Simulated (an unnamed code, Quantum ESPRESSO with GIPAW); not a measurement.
**Shieldings and field gradients in CaClF (Rorisite)**

The task is to compute the NMR parameters of CaClF (Rorisite) site by site.

Method: DFT, PBEsol, plane-wave PAW (pslibrary 1.0.0 recipes), scalar-relativistic, GIPAW; a patched development version of the program, in Quantum ESPRESSO with GIPAW 8.0dev (patched build).

This is a report of a sequence of runs, with most program output left out.

## 1. The structure

The structure is tetragonal, space group P4/nmm (No. 129). Conventional cell: a = 3.894 Å, b = 3.894 Å, c = 6.818 Å, α = 90.00°, β = 90.00°, γ = 90.00°. Nearest to Ca lie 4 F at 2.35 Å and 5 Cl at 2.97 to 3.08 Å. Nearest to Cl lie 5 Ca at 2.97 to 3.08 Å. F has 4 Ca at 2.35 Å nearest. Farther neighbours and most contacts between anions are not listed.

The cell is an entry of the Crystallography Open Database; it need not be the form that is stable at ambient conditions.

This structure had its atoms relaxed beforehand (DFT, PBEsol, plane-wave PAW (pslibrary 1.0.0 recipes), Quantum ESPRESSO with GIPAW), starting from the database entry, since shieldings follow bond lengths closely.

## 2. The SCF step

GIPAW is a response on top of the ground state, so the wavefunctions come first. Their errors pass straight into the induced current, hence the tight threshold. No empty states are asked for: the response is solved without them. The mesh has a spacing of 0.41 Å⁻¹ at most. The PAW files were made with ld1.x from the pslibrary 1.0.0 recipes, with GIPAW reconstruction switched on (the recipe of F slightly mended, as the packaged one fails to give a sound file).

Contents of scf.in:

```
&control
  calculation = 'scf'
  prefix = 'x'
  outdir = './tmp/'
  pseudo_dir = './'
/
&system
  ibrav = 0
  nat = 6
  ntyp = 3
  ecutwfc = 55
  ecutrho = 330
  nbnd = 24
/
&electrons
  conv_thr = 1.0d-10
  mixing_beta = 0.7
  electron_maxstep = 100
/
ATOMIC_SPECIES
  Ca 40.078 Ca.pbesol-spn-kjpaw_psl.1.0.0-gipaw.UPF
  Cl 35.450 Cl.pbesol-n-kjpaw_psl.1.0.0-gipaw.UPF
  F 18.998 F.pbesol-n-kjpaw_psl.1.0.0-gipaw.UPF
CELL_PARAMETERS angstrom
  3.89400000 0.00000000 0.00000000
  0.00000000 3.89400000 0.00000000
  0.00000000 0.00000000 6.81800000
ATOMIC_POSITIONS crystal
  Ca 0.00000000 0.50000000 0.80691816
  Ca 0.50000000 0.00000000 0.19308184
  Cl 0.00000000 0.50000000 0.35537848
  Cl 0.50000000 0.00000000 0.64462152
  F 0.50000000 0.50000000 0.00000000
  F 0.00000000 0.00000000 0.00000000
K_POINTS automatic
  4 4 3 0 0 0
```

The run is started by

```console
$ mpirun -np 4 pw.x -nk 4 -in scf.in > scf.out
```

It converged in 21 cycles to an estimated accuracy of 9e-11 Ry, on 12 irreducible k-points.

## 3. Magnetic response

The job finds the current that a weak uniform field induces (applied as a long wave, q_gipaw) and the field that this current makes at each nucleus. On atoms with p or d valence electrons much of the paramagnetic part arises close to the nucleus, where the PAW partial waves rebuild the true states. pawproj makes the reconstruction use the PAW data sets' own projectors.

Contents of nmr.in:

```
&inputgipaw
  job = 'nmr'
  prefix = 'x'
  tmp_dir = './tmp/'
  restart_mode = 'from_scratch'
  verbosity = 'low'
  q_gipaw = 0.01
  spline_ps = .true.
  conv_threshold = 1.0d-11
  use_nmr_macroscopic_shape = .false.
  pawproj(1) = .true.
  pawproj(2) = .true.
  pawproj(3) = .true.
/
```

The run is started by

```console
$ mpirun -np 4 gipaw.x -in nmr.in > nmr.out
```

The f-sum rule is met to 0.022 of 49.1 (0.04 %). Converged shieldings require that this miss be small, but a small miss does not prove them.

From the symmetric part of each tensor, with principal values σ11 ≤ σ22 ≤ σ33: σ_iso is their mean, the span is σ33 − σ11 and the skew 3(σ_iso − σ22)/span. (gipaw.x prints an anisotropy in another convention.)

```csv
site,atom no.,atoms in cell,σ_iso (ppm),span (ppm),skew
Ca,1,2,1117,25,-1.00
Cl,3,2,745.8,9.5,-1.00
F,5,2,169.8,40.8,1.00
```

The macroscopic shape term is switched off. For a spherical sample the valence susceptibility of this run would add about 10 ppm to every site, a rough estimate, since the susceptibility converges slowly and lacks part of the PAW terms. Differences within the crystal don't depend on it, but shieldings of different compounds can't be compared to better than a few ppm without it.

An axis of order three or more runs through Ca, Cl and F, so two principal values coincide and the skew is ±1. In this run the largest span is that of F (site symmetry -4m2), with principal values 156.2, 156.2 and 197.0 ppm.

## 4. Quadrupolar couplings

43Ca and 35Cl have a quadrupole moment, which couples to the field gradient and broadens the lines. The gradient is a property of the ground-state density and needs no response; it is taken from a second code that counts the whole PAW charge. C_Q = eQV_zz/h, with Q = -0.0408 barn for 43Ca, -0.08112 barn for 35Cl.

This step: DFT, PBEsol, plane-wave PAW, default files (PAW set soft_2), scalar-relativistic, field gradients (unnamed code), on the same atoms.

Contents of input.yaml:

```yaml
crystal:
  lattice:
    - [3.894, 0.0, 0.0]
    - [0.0, 3.894, 0.0]
    - [0.0, 0.0, 6.818]
  atoms:
    - { symbol: Ca, position: [0.0, 0.5, 0.8069181627] }
    - { symbol: Ca, position: [0.5, 0.0, 0.1930818373] }
    - { symbol: Cl, position: [0.0, 0.5, 0.355378478] }
    - { symbol: Cl, position: [0.5, 0.0, 0.644621522] }
    - { symbol: F, position: [0.5, 0.5, 0.0] }
    - { symbol: F, position: [0.0, 0.0, 0.0] }
kpoints:
  mp_grid: { grid: [5, 5, 3] }
scf:
  occupations: { method: fixed }
hamiltonian:
  xc: pbesol
  pseudopotentials: { kind: paw, frozen_core: stored }
output:
  forces: false
  stress: false
  efg: { quadrupole_moments_barn: { Ca: -0.0408, Cl: -0.08112 } }
```

The run is started by

```console
$ dft run input.yaml --threads 4 --pin off --max-ram 8192MiB --backend cpu --events-out ev --progress --plain --runs-dir out
```

It took 1.7 s on 4 threads; peak memory 0.37 GiB; 2.8 s of CPU time.

Among nuclei of half-integer spin the second-order effect is largest for 35Cl on Cl (spin 3/2, C_Q 3.76 MHz): at 9.4 T it moves the centre of gravity of the MAS line by -230 ppm from δ_iso, and by a quarter of that at twice the field, by δ_Q = −(3/40)(C_Q/ν0)²(1 + η²/3)[I(I+1) − 3/4]/[I²(2I−1)²] × 10⁶ ppm with ν0 = 39.3 MHz.

## 5. NMR parameters by site

Spectra are read against a reference compound, and shifts rise as shieldings fall. A slope other than one corrects for the functional's tendency to overstate or understate differences of shielding.

Reference lines, from the same functional and files: 19F bound to cations with low empty d or f shells (Ca, Sc, Ti, La and kin; for O also their heavier kin), which semilocal functionals deshield too much: δ = (44.2 − σ) / 1.409, zero at CFCl3, fitted to 5 measured values, from CaF2, LaF3 and ScF3, with a scatter of 5.3 ppm r.m.s., on σ without the shape term; 43Ca: δ = (1116 − σ) / 1.218, zero at aqueous Ca2+, fitted to 5 measured values, from CaCl2, CaCrO4, Ca(OH)2, CaSO4·2H2O and CaO, with a scatter of 6.0 ppm r.m.s., with σ taken with the shape term of a sphere (10.1 ppm here). Kinds of site that fitted badly were split off after the misses were seen, so the scatter is that of the points kept.

Covalently bonded atoms count as neighbours within 1.18 times the sum of their radii. Otherwise a cation's neighbours lie within 1.2 times its shortest bond (1.3 for large cations, each anion's radius taken off where they differ), and an anion's are the cations that count it.

```csv
site,atom no.,atoms in cell,surroundings,bonds (Å),δ_iso (ppm),C_Q (MHz),η_Q
Ca,1,2,CaF4Cl5,2.35 to 3.08,-9,-0.65,0.00
Cl,3,2,bound to Ca5,2.97 to 3.08,-,3.76,0.00
F,5,2,bound to Ca4,2.350,-89.1,-,-
```

Simulated spectrum, 19F MAS at 100 kHz, 16.4 T (657.3 MHz), lines broadened by 2 ppm; rigid lattice, with dipolar and J couplings left out: a single narrow line at -89.1 ppm.

Simulated spectrum, 43Ca fast MAS, 11.7 T (33.6 MHz), central transition to second order, lines broadened by 3 ppm; rigid lattice, with dipolar and J couplings and satellite transitions left out: a single narrow line at -10 ppm.

Simulated spectrum: 35Cl fast MAS, 16.4 T (68.5 MHz), central transition to second order, lines broadened by 3 ppm; the axis counts ppm from the isotropic position of Cl, as −Δσ; rigid lattice, with dipolar and J couplings and satellite transitions left out.

offset (ppm), intensity and a bar:
```
     -8.5       0.00 
    -14.6       0.00 
    -20.8       0.02 
    -27.0       0.86 ##########################
    -27.9       1.00 ##############################
    -32.7       0.52 ################
    -38.8       0.37 ###########
    -45.0       0.31 #########
    -50.7       0.27 ########
    -56.8       0.25 ########
    -63.0       0.24 #######
    -68.7       0.23 #######
    -74.8       0.23 #######
    -81.0       0.23 #######
    -87.2       0.23 #######
    -92.8       0.24 #######
    -99.0       0.26 ########
   -105.2       0.30 #########
   -110.9       0.38 ###########
   -117.0       0.75 #######################
   -123.2       0.06 ##
   -128.9       0.04 #
   -135.0       0.04 #
   -141.2       0.04 #
   -147.3       0.04 #
   -153.0       0.04 #
   -159.2       0.03 #
   -165.4       0.03 #
   -171.0       0.03 #
   -177.2       0.03 #
   -183.4       0.03 #
   -189.1       0.01 
   -195.2       0.00 
   -201.4       0.00 
   -207.1       0.00
```

Most prominent maxima (ppm: height): -27.9: 1.00, -117.0: 0.75.

## 6. Other settings and structures

Each row names what was changed: the structure as given shows what the relaxation did; another mesh tests the sampling of the zone; another functional shows how far the paramagnetic term hangs on the exchange-correlation form; another q tests the long-wave limit.

Changes of σ_iso (ppm) against the run above (PBEsol, cutoffs 55 and 330 Ry, mesh 4×4×3). A run is marked as doubtful where the f-sum miss passes 0.015 electrons, or that much for each three atoms in larger cells (with Tl, Pb, Hg, Bi or Sn a third of that, or a mesh spacing over 0.26 Å⁻¹), or where the susceptibility is unphysically large.

| run | f-sum miss | Ca | Cl | F |
| --- | --- | --- | --- | --- |
| structure as given | 0.021 | +0.5 | -2.8 | +2.0 |
| mesh 5×5×3 | 0.0067 | +1.4 | +2.6 | +0.9 |
| LDA | 0.023 | -17.8 | -30.0 | -11.3 |
| q_gipaw 0.05 | 0.023 | +0.7 | +0.8 | +0.6 |
| mesh 3×3×2 (marked) | 0.13 | -10.5 | -13.8 | -7.1 |

The largest move is -30.0 ppm, on Cl, from LDA.

## 7. A bad input

One more run, with a slip of the kind that is easily made.

Changes to scf.in since step 2:

```diff
@@ -10,4 +10,4 @@
   ntyp = 3
-  ecutwfc = 55
-  ecutrho = 330
+  ecutwfc = 35
+  ecutrho = 70
   nbnd = 24
```

The run is started by

```console
$ mpirun -np 4 pw.x -nk 4 -in scf.in > scf.out
```

This SCF reached its threshold; then the response:

nmr.in is that of step 3.

The run is started by

```console
$ mpirun -np 4 gipaw.x -in nmr.in > nmr.out
```

The run ends without an error, but the fault (a lowered wave cutoff with a density cutoff of only 2 times it) moves σ_iso of F by +9.8 ppm (both without the shape term); the f-sum rule is missed by 0.085 electrons. Its numbers are not to be used. The smooth density needs four times the wave cutoff, and augmentation charges more.

## 8. Summary of results

| Property | Result |
| --- | --- |
| 19F shift | -89.1 ppm |
| 43Ca shift | -9 ppm |
| 43Ca size of C_Q | 0.65 MHz |
| 35Cl shielding without shape term | 745.8 ppm |
| 35Cl size of C_Q | 3.76 MHz |

**Reading.** 19F has one site (bound to Ca4), with isotropic shift -89.1 ppm. 43Ca has one site (CaF4Cl5), with isotropic shift -9 ppm and C_Q -0.65 MHz. Going to mesh 5×5×3 changes no isotropic shielding by more than 2.7 ppm, a first measure of the error left in that respect. A higher cutoff was not carried through on these files. The largest change with the functional is 30.0 ppm in absolute shielding; part of that drops out once each functional has its own reference line. Semilocal functionals place the empty 3d states of Ca too low, which is known to deshield neighbouring F too much. This build of gipaw.x prints that it is not audited and that its numbers are no references by themselves. It also reports spline_ps as false although the input sets it; why was not traced. The field gradients use PAW files made for PBE.

[Logs are printed without paths, hosts, clocks, repeated set-up lines and the standing remarks that a program may print on its own settings, such as how far it seeks lower states.]

[Hosts, paths, dates, database ids (printed as entryN), source tags and the programs' standing remarks are cut or masked in the printed files.]

[Where no reference line passes its bar on scatter, no shift is given, so a measured shift of this compound may stand uncompared.]
